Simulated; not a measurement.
# CaO (Lime, Fm-3m): modes against biaxial strain in the (111) plane, part 2 of 3

Aim: how do the optical modes of CaO (Lime, Fm-3m) shift and split under this strain?

DFT PBE, scalar-relativistic, plane waves, PAW; PAW set soft_1.

So far. Step 3 (Tight relaxation): The forces vanish by symmetry and the pressure is -0.005 GPa, within the tolerances set. The cell now holds 14.09 Å³/atom.

### 4. Zone-centre response at rest

The modes at rest are the reference of the series, and the response to a field gives the dielectric tensor and the Born charges.

Contents of input.yaml:

```yaml
crystal:
  lattice:
    - [0.0, 2.4154025262, 2.4154025262]
    - [2.4154025262, 0.0, 2.4154025262]
    - [2.4154025262, 2.4154025262, 0.0]
  atoms:
    - { symbol: O, position: [0.5, 0.5, 0.5] }
    - { symbol: Ca, position: [0.0, 0.0, 0.0] }
kpoints:
  mp_grid: { grid: [8, 8, 8] }
hamiltonian:
  xc: pbe
  pseudopotentials: { kind: paw, paw: { folder: soft_1 } }
scf:
  occupations: { method: fixed }
output:
  eigenvalues: true
phonons:
  method: dfpt
  dielectric: true
  rigid_motions: translations
```

Command:

```sh
$ dft run input.yaml --threads 4 --pin off --max-ram 10240MiB --backend cpu --events-out ev --progress --plain --runs-dir out
```

Numbers of over 12 decimals in the logs are rounded to 6 here.

Output:

```text
[...]
Crystal: 2 atoms, lattice volume = 28.184 Å³
Basis set: ecut = 420 eV, 537 PW (Γ), exchange–correlation on 48×48×48 points (8 copies of the dense FFT grid, shifted against one another)
Bands: 12, of which v1, the nominal top of the filled ones, is band 8 counted from 1 (7 counted from 0)
Symmetry: 48 space group operations
k-points: 59 of 512 (irreducible under 8 space group operations, time reversal used)
[...]
SCF iter   1: F=—  HF=-2388.341670 eV  |F-HF|=—  |Δ(HF+E_count)|=         —  Δρ=1.03e-1  dr2=2.74e0  ethr=3.10e-3  ⟨swp⟩=4.3  Hψ=4154  notcnv=0  defer=4
[...]
SCF iter   8: F=-2387.728563 eV  HF=-2387.728563 eV  |F-HF|=3.91e-11  |Δ(HF+E_count)|=   5.14e-9  Δρ=5.72e-7  dr2=7.60e-11  ethr=1.00e-12  ⟨swp⟩=6.7  Hψ=5138  notcnv=0
SCF 1 converged in 8 iterations: F = -2387.728563 eV  dr2 = 7.60e-11
[...]
DFPT response loops at Γ: preconditioner auto → none (the input reference at scf.mixing.eps_inf says where Resta's filter doesn't serve); β = 0.50; Broyden in place of MSR1
── the response to a field inside a basis, on 8×8×8 k-points: an SCF that follows is theirs, and a resumed run solves both again ──
Bands: 9, of which v1, the nominal top of the filled ones, is band 8 counted from 1 (7 counted from 0)
k-points: 60 of 512 (irreducible under 12 space group operations)
[...]
Eigensolver: Dense (60 Hₖ)
SCF iter   1: F=—  HF=-2387.728537 eV  |F-HF|=—  |Δ(HF+E_count)|=         —  Δρ=3.19e-4  dr2=4.60e-6  ethr=1.00e-1
[...]
SCF iter   4: F=-2387.728542 eV  HF=-2387.728542 eV  |F-HF|=7.58e-9  |Δ(HF+E_count)|=   9.87e-8  Δρ=8.65e-6  dr2=6.20e-9  ethr=8.14e-9
SCF 1 converged in 4 iterations: F = -2387.728542 eV  dr2 = 6.20e-9
[...]
SCF converged after 8 iterations
Free energy (F): -2387.728563 eV
[...]
Internal energy: -2387.728563 eV  (E = F + TS)
E sigma→0 (E₀):  -2387.728563 eV
Fermi energy:    7.535910 eV
[...]
--- Band table (eV; the first three rows and the last of 59) ---
  k-point 0: bands = [... 4 lower, -7.9512, 7.5359, 7.5359, 7.5359, 12.1433, 13.7349, 13.7349, 13.7349]
  k-point 1: bands = [... 4 lower, -7.7471, 7.0088, 7.3328, 7.3328, 12.8230, 13.6929, 13.9925, 13.9925]
  k-point 2: bands = [... 4 lower, -7.3260, 6.0262, 6.8965, 6.8965, 13.7504, 14.2749, 14.6679, 14.6679]
  k-point 58: bands = [... 4 lower, -7.3591, 6.2804, 6.4804, 6.4804, 13.8102, 13.8102, 15.8194, 16.9710]
--- Phonons (Γ-DFPT): 2 representative perturbations + reference, on 59 of 512 k-points (Σ response iterations 7) ---
  k mesh reduced under 8 symmetry operations, with k and −k counted as one. Each operation leaves every solved perturbation unchanged. A smaller set is not considered because the run solves the response to a homogeneous field
  ASR residual: 4.775e-4 → 0.000e0 eV/Å²; symmetrization residual: 1.256e-7 eV/Å²
  ASR residual per site (eV/Å²): 4.78e-4 4.04e-5
  Γ frequencies (cm⁻¹): 0.00 0.00 0.00 255.10 255.10 255.10
  ε∞ (high-frequency dielectric tensor):
        3.787026    -0.000000     0.000000
       -0.000000     3.787026     0.000000
        0.000000     0.000000     3.787026
  ε⁰ (static dielectric tensor: ions relaxed, cell fixed):
       16.764046     0.000000    -0.000000
        0.000000    16.764046     0.000000
       -0.000000     0.000000    16.764046
  ε⁰ − ε∞ (ionic part):
       12.977020     0.000000    -0.000000
        0.000000    12.977020     0.000000
       -0.000000     0.000000    12.977020
  softest optical mode at Γ: 255.10 cm⁻¹; the repairs (sum rule, projections) moved no ω² at Γ by more than (2.85 cm⁻¹)²
  Born effective charges Z* (e; rows j = field, columns β = displacement):
    site 0:
        -2.35175   -0.00000    0.00000
        -0.00000   -2.35175   -0.00000
        -0.00000    0.00000   -2.35175
    site 1:
         2.35175    0.00000   -0.00000
         0.00000    2.35175    0.00000
         0.00000   -0.00000    2.35175
  Z* charge neutrality: 8.574e-4 e pre-enforcement
  solved inside a basis spanned on kpoints, on 8×8×8 k-points, its susceptibility summed on 12×12×12: ε∞ is read to err by 8.9e-3, Z* by 1.1e-2 e (field_mesh: kpoints solves on kpoints); Z* is corrected for what the basis lacks
  optical modes at Γ without the LO–TO term, one row a degenerate level:
      ω (cm⁻¹)  modes    IR ((D/Å)²/amu)
        255.10      3            33.4775
  optical modes at Γ + LO–TO along q̂ = [1.0000, 0.0000, 0.0000]:
      ω (cm⁻¹)  modes    IR ((D/Å)²/amu)
        255.10      2            22.3183
        536.72      1            11.1592
  optical modes at Γ + LO–TO along q̂ = [0.0000, 1.0000, 0.0000]:
      ω (cm⁻¹)  modes    IR ((D/Å)²/amu)
        255.10      2            22.3183
        536.72      1            11.1592
  optical modes at Γ + LO–TO along q̂ = [0.0000, 0.0000, 1.0000]:
      ω (cm⁻¹)  modes    IR ((D/Å)²/amu)
        255.10      2            22.3183
        536.72      1            11.1592
```

It took 6.7 s on 4 threads of Arm Neoverse V1, shared host; peak memory 0.38 GiB; 24 s of CPU time.

This step gave:

| Quantity | Value |
| --- | --- |
| sum-rule residual before enforcement | 4.78e-4 eV/Å² |
| miss of the charge sum rule | 8.57e-4 e |
| estimated error of the dielectric tensor | 0.008904 |
| estimated error of the Born charges | 0.01104 e |
| point group | m-3m |
| highest optical mode at the zone centre (no LO-TO term) | 255.1 cm⁻¹ |
| lowest optical zone-centre mode | 255.1 cm⁻¹ |
| mean high-frequency dielectric constant | 3.787 |
| largest Born charge (third of the trace) | -2.352 e |
| mean static dielectric constant | 16.76 |
| top of the zone-centre spectrum with the field | 536.7 cm⁻¹ |

Without the LO-TO term. Patterns of degenerate modes are one choice out of their space. The modes at Γ (shares of kinetic energy by element, %):

```tsv
mode	frequency (cm⁻¹)	symmetry	O %	Ca %
1	0.0	acoustic	29	71
2	0.0	acoustic	29	71
3	0.0	acoustic	29	71
4	255.1	T1u	71	29
5	255.1	T1u	71	29
6	255.1	T1u	71	29
```

Displacements in mode 6 (255.1 cm⁻¹), the largest set to 1:
```
O1   0.00  0.00  1.00
Ca2  0.00  0.00 -0.40
```

Optical modes at the zone centre, without and with the macroscopic field of the longitudinal modes; each column is sorted by frequency, so a row need not hold one and the same mode. Modes with and without the field, by row:

```tsv
rank among optical modes	no field (cm⁻¹)	q along (1, 0, 0) (cm⁻¹)
1	255.1	255.1
2	255.1	255.1
3	255.1	536.7
```

Born charge (rows field, columns displacement) (e), principal values of the symmetric part by kind of site:

```tsv
atom	atoms with these values	low	middle	high	mean
O1	1	-2.35	-2.35	-2.35	-2.35
Ca2	1	2.35	2.35	2.35	2.35
```

In full for O1:

```
-2.35  0.00  0.00
 0.00 -2.35  0.00
 0.00  0.00 -2.35
```

High-frequency dielectric tensor:

```
3.79 0.00 0.00
0.00 3.79 0.00
0.00 0.00 3.79
```

Static dielectric tensor (ions relaxed, fixed cell):

```
16.76  0.00  0.00
 0.00 16.76  0.00
 0.00  0.00 16.76
```

Transverse modes. Infrared lines, with heights relative to the strongest:

```tsv
position (cm⁻¹)	label	relative intensity
255	T1u	100
```

Before it was imposed, the acoustic sum rule was missed by 4.8e-4 eV/Å² and the charge sum rule by 8.6e-4 e. Small misses are needed for a sound result but don't prove that mesh and cutoff are converged. The lowest optical mode is real, 255 cm⁻¹.

### 5. Relaxation of a member: biaxial strain of +4 % in the (111) plane

The cell takes a biaxial strain of +4 % in the (111) plane. The strained lengths are held, while the rest of the cell and the atoms relax.

input.yaml, the sections that differ from step 4:

```yaml
crystal:
  lattice:
    - [-0.0902154176, 2.4218032096, 2.4218032096]
    - [2.4218032096, -0.0902154176, 2.4218032096]
    - [2.4218032096, 2.4218032096, -0.0902154176]
  atoms:
    - { symbol: O, position: [0.5, 0.5, 0.5] }
    - { symbol: Ca, position: [0.0, 0.0, 0.0] }
  conventional_axes: [[-1, 1, 0], [0, -1, 1], [1, 1, 1]]
output:
  forces: true
  stress: true
  eigenvalues: true
relax:
  adjacent_minimum: "off"
  f_tol: 0.001
  max_steps: 60
  cell: { stress_tol: 0.01, fix: [a, b, gamma] }
# kpoints, hamiltonian, scf: as in step 4
# phonons: removed
```

Output:

```text
[...]
Crystal: 2 atoms, lattice volume = 29.995 Å³
Basis set: ecut = 420 eV, 585 PW (Γ), exchange–correlation on 48×48×48 points (8 copies of the dense FFT grid, shifted against one another)
Bands: 12, of which v1, the nominal top of the filled ones, is band 8 counted from 1 (7 counted from 0)
Symmetry: 12 space group operations
[...]
k-points: 65 of 512
[...]
k-point 64: bands = [... 4 lower, -7.5265, 4.5187, 5.7066, 5.7066, 13.7465, 14.9020, 15.0986, 15.0986]
--- Relaxed structure (4 steps of the walk, 4 accepted, 2 SCFs on fresh bases) ---
[...]
cell:  # Å, volume = 29.8297 Å³
    - [-0.098948, 2.413071, 2.413071]
    - [2.413071, -0.098948, 2.413071]
    - [2.413071, 2.413071, -0.098948]
  atoms:
    - { symbol: O, position: [0.5, 0.5, 0.5] }
    - { symbol: Ca, position: [0, 0, 0] }
[key lines of the parts left out:]
SCF converged after 5 iterations
Free energy (F): -2387.668271 eV
Fermi energy:    7.078901 eV
P = ⅓ Tr σ = -5.3838 GPa (-53.838 kbar)
```

Wall time 2.9 s (4 threads); peak memory 0.3 GiB.

Step by step:

```tsv
step	energy less that of the first step (eV)	largest force component (eV/Å)	pressure (GPa)	volume (Å³)
1	0.0000	0.0000	-5.81	30.00
2	-0.0007	0.0000	-5.16	29.75
3	-0.0007	0.0000	-5.38	29.83
4*	-0.0004	0.0000	-5.40	29.83
5	-0.0004	0.0000	-5.38	29.83
6*	-0.0004	0.0000	-5.38	29.83
```

Relaxation steps marked * repeat the geometry before them on a plane-wave basis chosen anew for their cell, so energy and pressure can jump there.

The run keeps the 12 symmetry operations that it works with, so distortions that break them were not tested.

```tsv
conventional cell, symmetrised	before	after	change
a (Å)	3.553	3.553	+0.0 %
b (Å)	3.553	3.553	+0.0 %
c (Å)	8.233	8.188	-0.6 %
volume (Å³/atom)	15.00	14.91	-0.6 %
```

Final coordinates:

```
O Ca
1.0
    -0.09895    2.41307    2.41307
     2.41307   -0.09895    2.41307
     2.41307    2.41307   -0.09895
O Ca
1 1
Cartesian
  2.3636 2.3636 2.3636
  0.0000 0.0000 0.0000
```

Numbers from this step:

```
pressure          : -5.384 GPa
gap on the k-mesh : 3.511 eV
volume per atom   : 14.91 Å³
```

The forces vanish by symmetry.

The cell shrank by 0.6 % in volume.

### 6. Zone-centre modes of the member: biaxial strain of +4 % in the (111) plane

The zone-centre modes follow for biaxial strain of +4 % in the (111) plane, with the response to a field.

input.yaml, the sections that differ from step 5:

```yaml
crystal:
  lattice:
    - [-0.098947897, 2.4130707302, 2.4130707302]
    - [2.4130707302, -0.098947897, 2.4130707302]
    - [2.4130707302, 2.4130707302, -0.098947897]
  atoms:
    - { symbol: O, position: [0.5, 0.5, 0.5] }
    - { symbol: Ca, position: [0.0, 0.0, 0.0] }
output:
  eigenvalues: true
phonons:
  method: dfpt
  dielectric: true
  rigid_motions: translations
# kpoints, hamiltonian, scf: as in step 5
# relax: removed
```

Output:

```text
[...]
Crystal: 2 atoms, lattice volume = 29.830 Å³
Basis set: ecut = 420 eV, 585 PW (Γ), exchange–correlation on 48×48×48 points (8 copies of the dense FFT grid, shifted against one another)
Bands: 12, of which v1, the nominal top of the filled ones, is band 8 counted from 1 (7 counted from 0)
Symmetry: 12 space group operations
k-points: 150 of 512 (irreducible under 2 space group operations, time reversal used)
[...]
SCF iter   1: F=—  HF=-2388.342909 eV  |F-HF|=—  |Δ(HF+E_count)|=         —  Δρ=1.06e-1  dr2=3.12e0  ethr=3.10e-3  ⟨swp⟩=4.4  Hψ=10603  notcnv=0  defer=10
[...]
SCF iter   9: F=-2387.668271 eV  HF=-2387.668271 eV  |F-HF|=3.55e-11  |Δ(HF+E_count)|=  3.91e-10  Δρ=3.24e-7  dr2=4.14e-11  ethr=1.00e-12  ⟨swp⟩=8.5  Hψ=12011  notcnv=0
SCF 1 converged in 9 iterations: F = -2387.668271 eV  dr2 = 4.14e-11
[...]
NSCF: frozen V_eff on 5 k-points
[...]
Bands: 9, of which v1, the nominal top of the filled ones, is band 8 counted from 1 (7 counted from 0)
k-points: 60 of 512
[...]
Eigensolver: Dense (60 Hₖ)
SCF iter   1: F=—  HF=-2387.668178 eV  |F-HF|=—  |Δ(HF+E_count)|=         —  Δρ=3.03e-4  dr2=4.45e-6  ethr=1.00e-1
[...]
SCF iter   4: F=-2387.668183 eV  HF=-2387.668183 eV  |F-HF|=8.10e-9  |Δ(HF+E_count)|=   5.61e-8  Δρ=8.42e-6  dr2=6.46e-9  ethr=9.13e-9
SCF 1 converged in 4 iterations: F = -2387.668183 eV  dr2 = 6.46e-9
[...]
SCF converged after 9 iterations
Free energy (F): -2387.668271 eV
[...]
Internal energy: -2387.668271 eV  (E = F + TS)
E sigma→0 (E₀):  -2387.668271 eV
Fermi energy:    7.078896 eV
[...]
--- Band table (eV; the first three rows and the last of 150) ---
  k-point 0: bands = [... 4 lower, -8.4326, 6.8936, 6.8936, 7.0789, 11.0736, 12.7677, 12.7677, 13.4034]
  k-point 1: bands = [... 4 lower, -8.2765, 6.4037, 6.7092, 6.8945, 11.7266, 12.8099, 12.9975, 13.5846]
  k-point 2: bands = [... 4 lower, -7.9378, 5.4768, 6.3107, 6.5312, 12.9504, 13.0733, 13.5878, 14.1791]
  k-point 149: bands = [... 4 lower, -7.5265, 4.5187, 5.7066, 5.7066, 13.7465, 14.9020, 15.0986, 15.0986]
[...]
ASR residual: 2.391e-4 → 0.000e0 eV/Å²; symmetrization residual: 8.154e-7 eV/Å²
  ASR residual per site (eV/Å²): 2.39e-4 9.48e-6
  Γ frequencies (cm⁻¹): 0.00 0.00 0.00 209.96 209.96 211.21
  ε∞ (high-frequency dielectric tensor):
        3.791217    -0.035826    -0.035826
       -0.035826     3.791217    -0.035826
       -0.035826    -0.035826     3.791217
  ε⁰ (static dielectric tensor: ions relaxed, cell fixed):
       21.674252    -0.564923    -0.564923
       -0.564923    21.674252    -0.564923
       -0.564923    -0.564923    21.674252
  ε⁰ − ε∞ (ionic part):
       17.883035    -0.529096    -0.529096
       -0.529096    17.883035    -0.529096
       -0.529096    -0.529096    17.883035
[...]
Born effective charges Z* (e; rows j = field, columns β = displacement):
    site 0:
        -2.34157    0.03035    0.03035
         0.03035   -2.34157    0.03035
         0.03035    0.03035   -2.34157
    site 1:
         2.34157   -0.03035   -0.03035
        -0.03035    2.34157   -0.03035
        -0.03035   -0.03035    2.34157
  Z* charge neutrality: 1.178e-3 e pre-enforcement
[...]
optical modes at Γ without the LO–TO term, one row a degenerate level:
      ω (cm⁻¹)  modes    IR ((D/Å)²/amu)
        209.96      2            22.7027
        211.21      1            10.4967
  optical modes at Γ + LO–TO along q̂ = [1.0000, 0.0000, 0.0000]:
      ω (cm⁻¹)  modes    IR ((D/Å)²/amu)
        209.96      1            11.3514
        210.81      1            10.7679
        502.95      1            11.0802
  optical modes at Γ + LO–TO along q̂ = [0.0000, 1.0000, 0.0000]:
      ω (cm⁻¹)  modes    IR ((D/Å)²/amu)
        209.96      1            11.3514
        210.81      1            10.7679
        502.95      1            11.0802
  optical modes at Γ + LO–TO along q̂ = [0.0000, 0.0000, 1.0000]:
      ω (cm⁻¹)  modes    IR ((D/Å)²/amu)
        209.96      1            11.3514
        210.81      1            10.7679
        502.95      1            11.0802
```

Elapsed: 9.8 s, on 4 threads; peak memory 0.47 GiB.

Numbers from this step:

```
sum-rule residual before enforcement                    : 2.39e-4 eV/Å²
miss of the charge sum rule                             : 0.001178 e
estimated error of the dielectric tensor                : 0.008993
estimated error of the Born charges                     : 0.01134 e
point group                                             : -3m
highest optical mode at the zone centre (no LO-TO term) : 211.2 cm⁻¹
lowest optical zone-centre mode                         : 210.0 cm⁻¹
mean high-frequency dielectric constant                 : 3.791
largest Born charge (third of the trace)                : -2.342 e
mean static dielectric constant                         : 21.67
top of the zone-centre spectrum with the field          : 502.9 cm⁻¹
```

Without the LO-TO term. Patterns of degenerate modes are one choice out of their space. Modes at Γ, with each element's share of the kinetic energy:

```tsv
mode	frequency (cm⁻¹)	symmetry	O %	Ca %
1	0.0	acoustic	29	71
2	0.0	acoustic	29	71
3	0.0	acoustic	29	71
4	210.0	Eu	71	29
5	210.0	Eu	71	29
6	211.2	A2u	71	29
```

Transverse modes. Lines of the infrared spectrum (strongest = 100):

```tsv
position (cm⁻¹)	relative intensity
210	100
211	46
```

Without the LO-TO term the lowest optical mode is real, 210 cm⁻¹, and the highest lies at 211.2 cm⁻¹.

Between step 4 and this run (strain 4 %) the value for the mean static dielectric tensor (ions relaxed, fixed cell) moves from 16.8 to 21.7 (+29 %).

### 7. A member of the series: biaxial strain of -4 % in the (111) plane

The cell takes a biaxial strain of -4 % in the (111) plane. The strained lengths are held, while the rest of the cell and the atoms relax.

input.yaml, the sections that differ from step 6:

```yaml
crystal:
  lattice:
    - [0.0901526268, 2.4089390519, 2.4089390519]
    - [2.4089390519, 0.0901526268, 2.4089390519]
    - [2.4089390519, 2.4089390519, 0.0901526268]
  atoms:
    - { symbol: O, position: [0.5, 0.5, 0.5] }
    - { symbol: Ca, position: [0.0, 0.0, 0.0] }
  conventional_axes: [[-1, 1, 0], [0, -1, 1], [1, 1, 1]]
output:
  forces: true
  stress: true
  eigenvalues: true
relax:
  adjacent_minimum: "off"
  f_tol: 0.001
  max_steps: 60
  cell: { stress_tol: 0.01, fix: [a, b, gamma] }
# kpoints, hamiltonian, scf: as in step 6
# phonons: removed
```

Output:

```text
[...]
Crystal: 2 atoms, lattice volume = 26.389 Å³
Basis set: ecut = 420 eV, 531 PW (Γ), exchange–correlation on 48×48×48 points (8 copies of the dense FFT grid, shifted against one another)
Bands: 12, of which v1, the nominal top of the filled ones, is band 8 counted from 1 (7 counted from 0)
Symmetry: 12 space group operations
[...]
k-points: 65 of 512
[...]
k-point 64: bands = [... 4 lower, -5.9675, 5.4802, 7.1732, 7.1732, 15.2991, 16.5711, 16.5711, 17.1349]
--- Relaxed structure (4 steps of the walk, 4 accepted, 2 SCFs on fresh bases) ---
[...]
cell:  # Å, volume = 26.5295 Å³
    - [0.098839, 2.417626, 2.417626]
    - [2.417626, 0.098839, 2.417626]
    - [2.417626, 2.417626, 0.098839]
  atoms:
    - { symbol: O, position: [0.500000, 0.500000, 0.500000] }
    - { symbol: Ca, position: [0, 0, 0] }
[key lines of the parts left out:]
SCF converged after 6 iterations
Free energy (F): -2387.657977 eV
Fermi energy:    8.312498 eV
P = ⅓ Tr σ = 7.0872 GPa (70.872 kbar)
```

Run time: 2.7 s. Hardware: 4 threads; peak memory 0.29 GiB; 9.2 s of CPU time.

(Part 2 of 3 ends here.)

[Logs are printed without paths, hosts, clocks, repeated set-up lines and the standing remarks that a program may print on its own settings, such as how far it seeks lower states.]

[Hosts, paths, dates, database ids (printed as entryN), source tags and the programs' standing remarks are cut or masked in the printed files.]
